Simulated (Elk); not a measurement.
**Bands of CmBi in the lowest magnetic state tried**

Aim: the bands and densities of states of CmBi in the lowest state of several starts.

Main program and level: Elk 11.2.3 (patched build); PBE with U = 4.50 eV, J = 0.50 eV on Cm f; all-electron APW+lo, Dirac cores, scalar-relativistic bands.

## (1) Set-up

It takes space group Fm-3m (No. 225, cubic). Conventional cell: a = 6.328 Å, b = 6.328 Å, c = 6.328 Å, α = 90.00°, β = 90.00°, γ = 90.00°. Nearest to Cm lie 6 Bi at 3.16 Å. Bi has 6 Cm at 3.16 Å nearest. Farther neighbours are not listed.

## (2) The magnetic state

Bands and densities of states are read from a converged potential, so the magnetic state comes first.

This is the lowest of the starts that converged (antiferro q=(0,0,1/2) +-). Its cell is doubled, so bands are folded, the special points are those of the doubled cell and densities of states count per doubled cell.

The last three numbers of an atom's line are a seed field in its sphere. It points against the wanted moment and shrinks by the factor reducebf each loop.

File elk.in:

```
tasks
  0

xctype
  20

rgkmax
  7.0

nempty
  12

swidth
  0.001

reducebf
  0.7

epsengy
  1e-05

maxscl
  150

lmaxi
  3

spinpol
  .true.

sppath
  './'

avec
  0.00000000000 5.97909345832 5.97909345832
  5.97909345832 0.00000000000 5.97909345832
  11.95818691663 11.95818691663 0.00000000000

atoms
  2
  'Cm.in'
  2
  0.5000000000 0.5000000000 0.2500000000   0.000000 0.000000 -0.750000
  0.5000000000 0.5000000000 0.7500000000   0.000000 0.000000 0.750000
  'Bi.in'
  2
  0.0000000000 0.0000000000 0.0000000000   0.000000 0.000000 0.000000
  0.0000000000 0.0000000000 0.5000000000   0.000000 0.000000 0.000000

ngridk
  6 6 3

dft+u
  1 1
  1 3 0.165372 0.018375
```

Command:

```sh
> OMP_NUM_THREADS=4 elk
```

Numbers of over 12 decimals in the logs are rounded to 6 here.

The program printed:

```text
Warning(gndstate): core states of species 2 leak from the muffin-tin :   0.6990698043E-03
Warning(gndstate): forces or DFT+U at lmaxo under 8 : 6
  [figures from our tests cut]: type lmaxo 8 and lmaxapw 10

--- INFO.OUT ---
┌─────────────────────────┐
│ Elk code version 11.2.3 │
└─────────────────────────┘

All units are atomic (Hartree, Bohr, etc.)

┌─────────────────────────────────────────────────┐
│ Ground-state run starting from atomic densities │
└─────────────────────────────────────────────────┘

Lattice vectors :
   0.000000000       5.979093458       5.979093458
   5.979093458       0.000000000       5.979093458
   11.95818692       11.95818692       0.000000000

Species : 1 (Cm)
 parameters loaded from : Cm.in
 name : curium
 nuclear charge    :   -96.00000000
 electronic charge :    96.00000000
 atomic mass :    450253.4561
 muffin-tin radius :    3.000000000
 number of radial points in muffin-tin :   1593
 inner part over the whole radius :   0.9921970442E-02
 number on inner part of muffin-tin    :   1148
 approximate nuclear radius :   0.1109296213E-03
 number of mesh points to nuclear radius :    609
 atomic positions (lattice), magnetic fields (Cartesian) :
  1 :   0.00000000  0.00000000  0.00000000    0.00000000  0.00000000 -0.75000000
  2 :   0.00000000  0.00000000  0.50000000    0.00000000  0.00000000  0.75000000

Species : 2 (Bi)
 parameters loaded from : Bi.in
 name : bismuth
 nuclear charge    :   -83.00000000
 electronic charge :    83.00000000
 atomic mass :    380947.9285
 muffin-tin radius :    2.800000000
 number of radial points in muffin-tin :   1393
 inner part over the whole radius :   0.9976520004E-02
 number on inner part of muffin-tin    :   1001
 approximate nuclear radius :   0.1052171418E-03
 number of mesh points to nuclear radius :    526
 atomic positions (lattice), magnetic fields (Cartesian) :
  1 :   0.50000000  0.50000000 -0.25000000    0.00000000  0.00000000  0.00000000
  2 :   0.50000000  0.50000000  0.25000000    0.00000000  0.00000000  0.00000000

Total number of atoms per unit cell :    4
Total muffin-tin volume :    410.0993162
 ratio of muffin-tin to unit cell volume :   0.4796484311

Spin treatment :
 spin-polarised
 global magnetic field (Cartesian) :    0.000000000       0.000000000       0.000000000
 collinear magnetisation in z-direction

Number of Bravais lattice symmetries :   12
Number of crystal symmetries         :   24
Crystal has inversion symmetry
Real symmetric eigensolver will be used

k-point grid :      6     6     3
k-point offset :    0.000000000       0.000000000       0.000000000
k-point set is reduced with full crystal symmetry group
Total number of k-points :       16

Muffin-tin radius times maximum |G+k| :    7.000000000
 using average radius
Maximum |G+k| for APW functions       :    2.413793103
Maximum (1/2)|G+k|²                   :    2.913198573
Maximum |G| for potential and density :    12.00000000
Constant for pseudocharge density :    9
 order of it for each species :   16  16
 order of it for pair densities of each species (exact exchange by exxq0 0: 16) :   10   9
Radial integration step length :    1

G-vector grid sizes :     35    35    70
Number of G-vectors :    24863

Maximum angular momentum used for
 APW functions            :    8
 outer part of muffin-tin :    6
 inner part of muffin-tin :    3

Number of empty states         :     48
Total number of valence states :    164
Total number of core states    :    292

Third-order local-orbitals added for an l without core states : T
Total number of local-orbitals :     84

Exchange-correlation functional :     20     0     0
 Perdew-Burke-Ernzerhof, Phys. Rev. Lett. 77, 3865 (1996)
 gradient requirement :    1
 generalised gradient approximation (GGA)

DFT+U calculation
 fully localised limit (FLL)
 see Phys. Rev. B 52, R5467 (1995)
 species : 1 (Cm), l = 3, U =   0.16537200, J =   0.01837500

Smearing type :    3
 Fermi-Dirac
Smearing width :   0.1000000000E-02
Effective electronic temperature (K) :    315.7750248

Mixing type :    3
 Broyden mixing, J. Phys. A: Math. Gen. 17, L317 (1984)

Kohn-Sham potential initialised from atomic data

┌──────────────────────────────┐
│ Self-consistent loop started │
└──────────────────────────────┘

┌─────────────────┐
│ Loop number : 1 │
└─────────────────┘

Energies :
 Fermi                       :     0.114449
 sum of occupied eigenvalues :     -66531.808617643
 electron kinetic            :      129483.22082898
 core electron kinetic       :      128799.69826273
 Coulomb                     :     -233545.22810270
 Coulomb potential           :     -193588.81758263
 nuclear-nuclear             :     -7627.0079730892
 electron-nuclear            :     -258383.63448753
 Hartree                     :      32465.414357914
 Madelung                    :     -136750.81931138
 xc potential                :     -2425.3579951504
 xc effective B-field        :    -0.967043
 external B-field            :      0.000000
 exchange                    :     -1812.8939040629
 correlation                 :     -22.384177229585
 DFT+U                       :     0.982183
 electron entropic           :    -0.23480851268599E-04
 total energy                :     -105896.30319512
 (external B-field energy excluded from total)

Density of states at Fermi energy :    4.346502135
 (states/Hartree/unit cell)

Estimated indirect band gap :   0.8230819233E-02
 from k-point 5 to k-point 10
Estimated direct band gap   :   0.1734516064E-01
 at k-point 10

Charges :
 core                        :    292.0000000
 valence                     :    66.00000000
 interstitial                :    6.657855164
 muffin-tins (core leakage)
  species : 1 (Cm)
   atom 1                    :    94.04413837     (  0.3677844369E-04)
   atom 2                    :    94.04413837     (  0.3677844369E-04)
  species : 2 (Bi)
   atom 1                    :    81.62693404     (  0.7192095102E-03)
   atom 2                    :    81.62693404     (  0.7192095102E-03)
 total in muffin-tins        :    351.3421448
 total calculated charge     :    357.9977502
 total charge                :    358.0000000
 error                       :   0.2249779946E-02

Moments :
 interstitial                :  -0.6010383627E-16
 muffin-tins
  species : 1 (Cm)
   atom 1                    :    6.788374907
   atom 2                    :   -6.788374907
  species : 2 (Bi)
   atom 1                    :  -0.1521501023E-22
   atom 2                    :  -0.1521501023E-22
 total in muffin-tins        :  -0.3043002045E-22
 total moment                :  -0.6010386670E-16

[... earlier loops left out ...]

┌──────────────────┐
│ Loop number : 28 │
└──────────────────┘

Energies :
 Fermi                       :     0.246507
 sum of occupied eigenvalues :     -66495.051544892
 electron kinetic            :      129489.60801044
 core electron kinetic       :      128801.75638415
 Coulomb                     :     -233551.14922427
 Coulomb potential           :     -193581.82132264
 nuclear-nuclear             :     -7627.0079730892
 electron-nuclear            :     -258402.36535806
 Hartree                     :      32478.224106875
 Madelung                    :     -136760.23856295
 xc potential                :     -2401.7950871743
 xc effective B-field        :     -1.043143
 external B-field            :      0.000000
 exchange                    :     -1813.2149033036
 correlation                 :     -22.384038883821
 DFT+U                       :     0.999721
 electron entropic           :    -0.20703942986520E-03
 total energy                :     -105896.14064200
 (external B-field energy excluded from total)

Density of states at Fermi energy :    71.75677337
 (states/Hartree/unit cell)

Estimated indirect band gap :   0.1933327707E-01
 from k-point 5 to k-point 14
Estimated direct band gap   :   0.2664279206E-01
 at k-point 5

Charges :
 core                        :    292.0000000
 valence                     :    66.00000000
 interstitial                :    6.615800493
 muffin-tins (core leakage)
  species : 1 (Cm)
   atom 1                    :    94.11228339     (  0.3495454544E-04)
   atom 2                    :    94.11228339     (  0.3495454544E-04)
  species : 2 (Bi)
   atom 1                    :    81.57981637     (  0.6990698043E-03)
   atom 2                    :    81.57981637     (  0.6990698043E-03)
 total in muffin-tins        :    351.3841995
 total calculated charge     :    357.9978164
 total charge                :    358.0000000
 error                       :   0.2183565425E-02

Moments :
 interstitial                :  -0.4601056749E-15
 muffin-tins
  species : 1 (Cm)
   atom 1                    :    7.077381750
   atom 2                    :   -7.077381750
  species : 2 (Bi)
   atom 1                    :  -0.5100794027E-22
   atom 2                    :  -0.5100794027E-22
 total in muffin-tins        :  -0.1020158805E-21
 total moment                :  -0.4601057769E-15

┌──────────────────────────────┐
│ Self-consistent loop stopped │
└──────────────────────────────┘

Warning : core states of species 2 leak from the muffin-tin :   0.6990698043E-03

Warning : forces or DFT+U at lmaxo under 8 : 6

Wrote STATE.OUT
```

Run time: 12 min. Hardware: 4 threads of Intel Xeon Platinum 8223CL at 3.00GHz (Skylake/Cascade Lake), shared host; peak memory 0.62 GiB.

Spin moment in the muffin-tin sphere by atom:

```csv
atom,spin moment in the muffin-tin sphere (μB)
Cm1,7.08
Cm2,-7.08
Bi3,0.00
Bi4,0.00
```

This step gave:

| Property | Result |
| --- | --- |
| density of states at the Fermi level | 2.637 states/eV/cell |
| moment between the spheres | 0 μB |
| magnetization | 0 μB |
| final state | antiferromagnetic |

## (3) Levels along a path and on the mesh

The potential is kept. Point names follow a standard table for this cell's lattice and can differ from other conventions. The density of states is interpolated from the levels on the mesh (so its value at the Fermi level can differ from the smeared one of the ground-state run), and the bands are solved anew along a path of special points.

Edit elk.in of step 2 so:

```diff
@@ -1,3 +1,7 @@
 tasks
-  0
+  10
+  20
+  15
+  33
+  73
 
@@ -42,4 +46,4 @@
   2
-  0.5000000000 0.5000000000 0.2500000000   0.000000 0.000000 -0.750000
-  0.5000000000 0.5000000000 0.7500000000   0.000000 0.000000 0.750000
+  0.5000000000 0.5000000000 0.2500000000   0.000000 0.000000 -0.000750
+  0.5000000000 0.5000000000 0.7500000000   0.000000 0.000000 0.000750
   'Bi.in'
@@ -55 +59,22 @@
   1 3 0.165372 0.018375
+
+wplot
+  300 60 1
+  -0.35000 0.25000
+
+plot1d
+  7 84
+  0.00000000 0.00000000 0.00000000
+  0.00000000 0.00000000 -0.50000000
+  0.31250000 0.62500000 0.12500000
+  0.31250000 0.68750000 0.50000000
+  0.50000000 0.50000000 0.50000000
+  0.00000000 0.00000000 0.00000000
+  0.34375000 0.68750000 0.68750000
+
+plot3d
+  0 0 0
+  1 0 0
+  0 1 0
+  0 0 1
+  23 23 45
```

Command:

```sh
> OMP_NUM_THREADS=4 elk
```

The program printed:

```text
┌─────────────────────────────────┐
│ Elk code version 11.2.3 started │
└─────────────────────────────────┘

Info(readinput): the functional depends on the density's gradient
 muffin-tin radial points multiplied by    2.00000
 (not where nrmtscf is given)

┌───────────────────┐
│ Current task : 10 │
└───────────────────┘

Info(findsymcrys): atomic basis shift (lattice) :
  0.5000000000      0.5000000000      0.7500000000
See GEOMETRY.OUT for new atomic positions

Info(writedos):
 Total density of states written to TDOS.OUT

 Partial density of states written to PDOS_Sss_Aaaaa.OUT
 for all species and atoms

 Spin-quantisation axis :    0.000000000       0.000000000       1.000000000

 Eigenvalues of a random matrix symmetrised with the site
 symmetries in the Yₗₘ basis written to ELMIREP.OUT for all
 species and atoms. Degenerate eigenvalues correspond to
 irreducible representations of each site symmetry group

 Interstitial density of states written to IDOS.OUT

 Fermi energy is at zero in plots

 DOS units are states/Hartree/unit cell

┌───────────────────┐
│ Current task : 20 │
└───────────────────┘

Info(bandstr):
 Band structure plot written to BAND.OUT

 Fermi energy is at zero in plot

 Vertex location lines written to BANDLINES.OUT

┌───────────────────┐
│ Current task : 15 │
└───────────────────┘

Info(writelsj):
 muffin-tin L, S and J expectation values written to LSJ.OUT

┌───────────────────┐
│ Current task : 33 │
└───────────────────┘

Info(rhoplot): 3D density plot written to RHO3D.OUT

┌───────────────────┐
│ Current task : 73 │
└───────────────────┘

Info(vecplot):
 3D magnetisation density written to MAG3D.OUT

┌──────────────────┐
│ Elk code stopped │
└──────────────────┘
```

The job ended after 2.4 min (4 threads; peak memory 0.89 GiB).

The electronic bands at the labelled points (eV, zero at the Fermi level; # counts the bands kept):

```csv
point,up #11,up #12,up #13,up #14,down #11,down #12,down #13,down #14
Γ,0.69,0.74,0.74,1.28,0.69,0.74,0.74,1.28
0.44 of the way,-0.51,0.19,0.19,1.23,-0.51,0.19,0.19,1.23
T,-1.19,-0.58,-0.58,1.10,-1.19,-0.58,-0.58,1.10
halfway,-1.16,-1.14,-0.84,1.15,-1.16,-1.14,-0.84,1.15
H2,-1.87,-1.37,-1.35,1.53,-1.87,-1.37,-1.35,1.53
0.57 of the way,-1.82,-1.51,-1.29,1.42,-1.82,-1.51,-1.29,1.42
H0,-1.87,-1.37,-1.35,1.53,-1.87,-1.37,-1.35,1.53
0.45 of the way,-1.69,-1.56,-1.53,1.76,-1.69,-1.56,-1.53,1.76
L,-1.69,-1.31,-0.91,0.77,-1.69,-1.31,-0.91,0.77
halfway,-1.49,-0.68,-0.41,0.94,-1.49,-0.68,-0.41,0.94
Γ,0.69,0.74,0.74,1.28,0.69,0.74,0.74,1.28
halfway,-1.54,-1.16,-0.92,1.57,-1.54,-1.16,-0.92,1.57
S0,-1.81,-1.52,-1.29,1.42,-1.81,-1.52,-1.29,1.42
```

The density of states has structure finer than the step of the table below, so its rows give means over 0.5 eV, whole bins alone (the curve runs from -9.52 to 6.75 eV). Peaks (eV: height): up = down -5.39: 42.8, -1.52: 5.92, 2.34: 16.9; Cm1 f up -5.39: 41.7; Cm1 f down 2.34: 14.4; Bi3 p up -3.43: 0.295, -2.72: 0.279, -1.52: 1.06, 5.17: 0.297; Bi3 p down -3.43: 0.295, -2.72: 0.280, -1.52: 1.06, 5.17: 0.297.

Density of states against energy, zero at the Fermi level; means over each step; values in states/eV/cell:

```csv
energy (eV),up = down,Cm1 f up,Cm1 f down,Bi3 p up,Bi3 p down
-6.0,0,0,0,0,0
-5.5,13.4,13.1,5.1e-4,0.0266,0.0266
-5.0,0.594,0.583,1.5e-5,3.3e-4,3.3e-4
-4.5,0.00211,0,0,2.8e-4,2.8e-4
-4.0,0.290,0.00376,6.2e-4,0.0405,0.0405
-3.5,1.57,0.0250,0.00553,0.225,0.225
-3.0,0.758,0.00948,0.00328,0.117,0.117
-2.5,1.13,0.0119,0.00523,0.180,0.180
-2.0,1.28,0.00745,0.00758,0.220,0.220
-1.5,3.91,0.0267,0.0352,0.693,0.693
-1.0,1.67,0.0201,0.0359,0.306,0.306
-0.5,1.16,0.0193,0.0449,0.225,0.225
0.0,0.255,0.00469,0.0190,0.0462,0.0462
0.5,0.414,0.00272,0.0314,0.0211,0.0211
1.0,1.19,0.00588,0.129,0.0364,0.0364
1.5,1.02,0.00455,0.235,0.0260,0.0260
2.0,3.61,0.0105,2.12,0.0374,0.0374
2.5,11.1,0.0116,9.00,0.0323,0.0323
3.0,4.32,0.0143,1.20,0.0528,0.0528
3.5,2.69,0.00782,0.259,0.0477,0.0477
4.0,2.06,0.0111,0.124,0.0745,0.0745
4.5,2.00,0.0105,0.111,0.0831,0.0831
5.0,3.49,0.0225,0.122,0.170,0.170
5.5,1.61,0.0143,0.0548,0.0457,0.0457
6.0,0.552,0.00395,0.0150,0.0189,0.0189
```

## (4) Outcome

```yaml
state: antiferromagnetic
largest_moment: 7.08 μB
```

Right at the Fermi level (the table gives means over its steps) the density of states is 0.18 states/eV a cell for spin up and 0.18 for spin down. Within the window shown, the centres of the Cm1 f states of the two spins lie 7.7 eV apart, a rough measure of the splitting of the spins, to which the U adds. The state is the lowest of the starts that converged. These are Kohn–Sham levels without spin–orbit coupling. Open f shells have many stationary orbital fillings, so the state need not be the lowest, and spin-only moments miss the orbital part. Spin–orbit coupling, which these energies lack, is strong in these shells and can change the state in kind.

[Logs and program files are shortened in this print: banners, set-up blocks, solver, clock and traceback lines can be left out without a mark of their own.]

[Logs are printed without paths, hosts, clocks, repeated set-up lines and the standing remarks that a program may print on its own settings, such as how far it seeks lower states.]

[Hosts, paths, dates, database ids (printed as entryN), source tags and the programs' standing remarks are cut or masked in the printed files.]

[Where a cell is said to come from a database of computed structures, the database is the Materials Project.]
